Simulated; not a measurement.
# Collinear magnetic orders of CuNi3, part 2 of 2

Aim: find out whether CuNi3 carries moments, and which collinear order costs least.

Plane-wave spin-polarised DFT; first run at LDA; each input names its own settings.

So far. Step 2 (Run 1 (ferro +++)): The run ends ferromagnetic, with moments up to 0.466 μB. Step 4 (Order 3, typed as antiferro q=(1/2,1/2,1/2) +−−++−): The run ends non-magnetic by the rule used here (no moment over 0.15 μB; the largest is 0.000), 5.60 meV an atom above the first run in free energy.

### 5. Start 4: antiferro q=(0,0,1/2) +−+−+−

Level of this step: LDA; plane-wave spin-polarised DFT, collinear, default PAW files, self-consistent single point.

This order needs a doubled cell of 8 atoms.

This run holds the same structure in another cell (a 8.533 → 4.267 Å, b 6.938 → 4.267 Å, c 3.512 → 8.533 Å, α 90.0 → 131.4°, β 65.7 → 131.4°, γ 35.6 → 71.2°).

File input.yaml:

```yaml
crystal:
  lattice:
    - [-1.75621184, 1.75621184, 3.46917857]
    - [1.75621184, -1.75621184, 3.46917857]
    - [3.51242368, 3.51242368, -6.93835714]
  atoms:
    - { symbol: Cu, position: [0.0, 0.0, 0.0] }
    - { symbol: Cu, position: [0.0, 0.0, 0.5] }
    - { symbol: Ni, position: [0.75, 0.25, 0.25], spin: 1.0 }
    - { symbol: Ni, position: [0.75, 0.25, 0.75], spin: -1.0 }
    - { symbol: Ni, position: [0.25, 0.75, 0.25], spin: 1.0 }
    - { symbol: Ni, position: [0.25, 0.75, 0.75], spin: -1.0 }
    - { symbol: Ni, position: [0.5, 0.5, 0.0], spin: 1.0 }
    - { symbol: Ni, position: [0.5, 0.5, 0.5], spin: -1.0 }
magnetization:
  spin_polarized: true
kpoints:
  mp_grid: { grid: [18, 18, 9] }
hamiltonian:
  xc: lda
scf:
  occupations: { method: fermi_dirac, width: 0.1 }
  lower_state_search: "off"
checkpoint:
  write: ground.run
  compress: false
  write_wavefunctions: false
  write_every: 100000
```

Command:

```sh
> dft run input.yaml --threads 2 --pin off --max-ram 5120MiB --backend cpu --events-out ev --progress --plain --runs-dir out
```

Numbers of over 12 decimals in the logs are rounded to 6 here.

Output:

```text
Engine: dft, aarch64-unknown-linux-gnu
Pseudopotentials: kind: paw
Pseudopotential: Cu, paw, valence charge 19, recommended cutoff 420 eV (normal), Cu.paw
Pseudopotential: Ni, paw, valence charge 18, recommended cutoff 420 eV (normal), Ni.paw
Functional definition: SPW92
  exchange = slater_x
  correlation = pw_c
Crystal: 8 atoms, lattice volume = 85.599 Å³
Basis set: ecut = 420 eV, 1659 PW (Γ)
Bands: 92, of which v1, the nominal top of the filled ones, is band 73 counted from 1 (72 counted from 0)
Symmetry: 4 space group operations
[...]
SCF iter  15: F=—  HF=-47751.503524 eV  |F-HF|=—  |Δ(HF+E_count)|=   7.84e-3  Δρ=3.68e-3 (↑3.68e-3 ↓3.68e-3)  dr2=2.80e-2  dr2_m=2.03e-3  M=0.000 μB ∫|m|=0.204 μB  β_m=0.71  ethr=3.37e-6  ⟨swp⟩=2.0  Hψ=71806  notcnv=0  defer=3801
SCF iter  16: F=—  HF=-47751.500113 eV  |F-HF|=—  |Δ(HF+E_count)|=   3.41e-3  Δρ=1.15e-3 (↑1.15e-3 ↓1.15e-3)  dr2=1.23e-3  dr2_m=5.00e-4  M=0.000 μB ∫|m|=0.098 μB  β_m=0.84  ethr=3.37e-6  ⟨swp⟩=2.1  Hψ=56770  notcnv=0  defer=3801
Error: SIGTERM received: cancelled by the caller after 16 completed SCF iterations
```

The job ended after 4.8 min (2 threads of Arm Neoverse V2, shared host; peak memory 3.4 GiB).

Residual by cycle:

cycle, log10 residual and a bar from the least value:
```
        1        2.6 ##############################
        2        1.9 ##########################
        4       -0.6 #############
        5       -0.4 ##############
        6       -1.2 #########
        8       -2.1 ####
        9       -1.6 #######
       11       -2.3 ###
       12       -0.4 ##############
       13       -0.7 ############
       15       -1.6 #######
       16       -2.9
```

The run was cut off at its time limit.

After 16 cycles the residual stands at 0.0012.

The program's message: “Error: SIGTERM received: cancelled by the caller after 16 completed SCF iterations”

### 6. Order 5, typed as antiferro q=(0,1/2,0) +−+−−+

This order needs a doubled cell of 8 atoms.

This run holds the same structure in another cell (a 8.533 → 4.267 Å, b 6.938 → 8.533 Å, c 3.512 → 4.267 Å, α 90.0 → 131.4°, β 65.7 → 131.4°, γ 35.6 → 71.2°).

input.yaml, the sections that differ from step 5:

```yaml
crystal:
  lattice:
    - [-1.75621184, 1.75621184, 3.46917857]
    - [3.51242368, -3.51242368, 6.93835714]
    - [1.75621184, 1.75621184, -3.46917857]
  atoms:
    - { symbol: Cu, position: [0.0, 0.0, 0.0] }
    - { symbol: Cu, position: [0.0, 0.5, 0.0] }
    - { symbol: Ni, position: [0.75, 0.125, 0.5], spin: 1.0 }
    - { symbol: Ni, position: [0.75, 0.625, 0.5], spin: -1.0 }
    - { symbol: Ni, position: [0.25, 0.375, 0.5], spin: 1.0 }
    - { symbol: Ni, position: [0.25, 0.875, 0.5], spin: -1.0 }
    - { symbol: Ni, position: [0.5, 0.25, 0.0], spin: -1.0 }
    - { symbol: Ni, position: [0.5, 0.75, 0.0], spin: 1.0 }
kpoints:
  mp_grid: { grid: [18, 9, 18] }
# magnetization, hamiltonian, scf, checkpoint: as in step 5
```

Output:

```text
Engine: dft, aarch64-unknown-linux-gnu
Pseudopotentials: kind: paw
Pseudopotential: Cu, paw, valence charge 19, recommended cutoff 420 eV (normal), Cu.paw
Pseudopotential: Ni, paw, valence charge 18, recommended cutoff 420 eV (normal), Ni.paw
Functional definition: SPW92
  exchange = slater_x
  correlation = pw_c
Crystal: 8 atoms, lattice volume = 85.599 Å³
Basis set: ecut = 420 eV, 1653 PW (Γ)
Bands: 92, of which v1, the nominal top of the filled ones, is band 73 counted from 1 (72 counted from 0)
Symmetry: 4 space group operations
[...]
SCF iter  12: F=—  HF=-47751.524924 eV  |F-HF|=—  |Δ(HF+E_count)|=   4.94e-2  Δρ=1.51e-2 (↑1.51e-2 ↓1.51e-2)  dr2=4.31e-1  dr2_m=4.53e-2  M=0.000 μB ∫|m|=0.620 μB  β_m=0.20  ethr=3.58e-6  ⟨swp⟩=4.0  Hψ=227181  notcnv=0  defer=11  recentre
SCF iter  13: F=—  HF=-47751.492730 eV  |F-HF|=—  |Δ(HF+E_count)|=   3.22e-2  Δρ=1.16e-2 (↑1.16e-2 ↓1.16e-2)  dr2=1.49e-1  dr2_m=6.14e-2  M=0.000 μB ∫|m|=0.666 μB  β_m=0.29  ethr=3.58e-6  ⟨swp⟩=4.0  Hψ=223238  notcnv=0
Error: SIGTERM received: cancelled by the caller after 13 completed SCF iterations
```

The job ended after 4.7 min (2 threads; peak memory 4.3 GiB).

Residual by cycle:

cycle, log10 residual and a bar from the least value:
```
        1        2.6 ##############################
        2        1.9 ##########################
        3        0.9 ###################
        4       -0.5 ###########
        5       -0.6 ##########
        6       -1.4 #####
        8       -1.4 #####
        9       -0.9 ########
       10       -1.3 ######
       11       -2.3 
       12       -0.4 ############
       13       -0.8 #########
```

The run was cut off at its time limit.

After 13 cycles the residual stands at 0.15.

The program's message: “Error: SIGTERM received: cancelled by the caller after 13 completed SCF iterations”

### 7. Energies of the orders

Lowest of the starts tried; no proof of the ground state; «order kept» is no where a typed moment turned over or fell under 0.15 μB. Ranking, by row:

| typed order | final state | order kept | energy over the lowest (meV an atom) | energy (meV a magnetic atom) | largest moment (μB) | net moment (μB a cell) | atoms |
| --- | --- | --- | --- | --- | --- | --- | --- |
| ferro +++ | ferromagnetic | yes | 0 | 0 | 0.466 | 1.329 | 4 |
| antiferro q=(1/2,1/2,1/2) +--++- | non-magnetic | no | 5.603 | 7.471 | 0 | 0 | 8 |

### 8. What came out

| Property | Result |
| --- | --- |
| lowest state found | ferromagnetic (typed ferro +++) |
| largest site moment in that state | 0.466 μB |
| net moment a cell in that state | 1.33 μB |
| next state | non-magnetic, 7.47 meV a magnetic atom higher |

In words: Of the runs that finished, the ferromagnetic state from the start «ferro +++» lies lowest, with moments up to 0.466 μB, 7.5 meV a magnetic atom below the next, a non-magnetic state. That difference is the free energy gained by forming the moments at this smearing; at zero width it is larger. 1 of 2 starts lost or turned typed moments, so their energies belong to the state reached, not the one typed. Not in the ranking, since the run did not finish: «antiferro q=(0,1/2,0) +−+−+−», «antiferro q=(0,0,1/2) +−+−+−» and «antiferro q=(0,1/2,0) +−+−−+». These are free energies at a smearing of 0.1 eV; extrapolated to zero width the step to the next state is 16.6 meV a magnetic atom.

To bear in mind: Only free energies at a smearing of 0.1 eV are compared; with states at the Fermi level the differences shift at zero width. Only 2 distinct collinear end states were compared; further patterns, canted and longer-period orders are not in the ranking. The cell is a computed entry of a database, at its computed volume; whether it is the phase that this substance takes at low temperature was not checked, so the results belong to this structure alone. The program's own search for lower states was off in the run that this rests on.

[Logs and program files are shortened in this print: banners, set-up blocks, solver, clock and traceback lines can be left out without a mark of their own.]

[Logs are printed without paths, hosts, clocks, repeated set-up lines and the standing remarks that a program may print on its own settings, such as how far it seeks lower states.]

[Hosts, paths, dates, database ids (printed as entryN), source tags and the programs' standing remarks are cut or masked in the printed files.]

[Where a cell is said to come from a database of computed structures, the database is the Materials Project.]
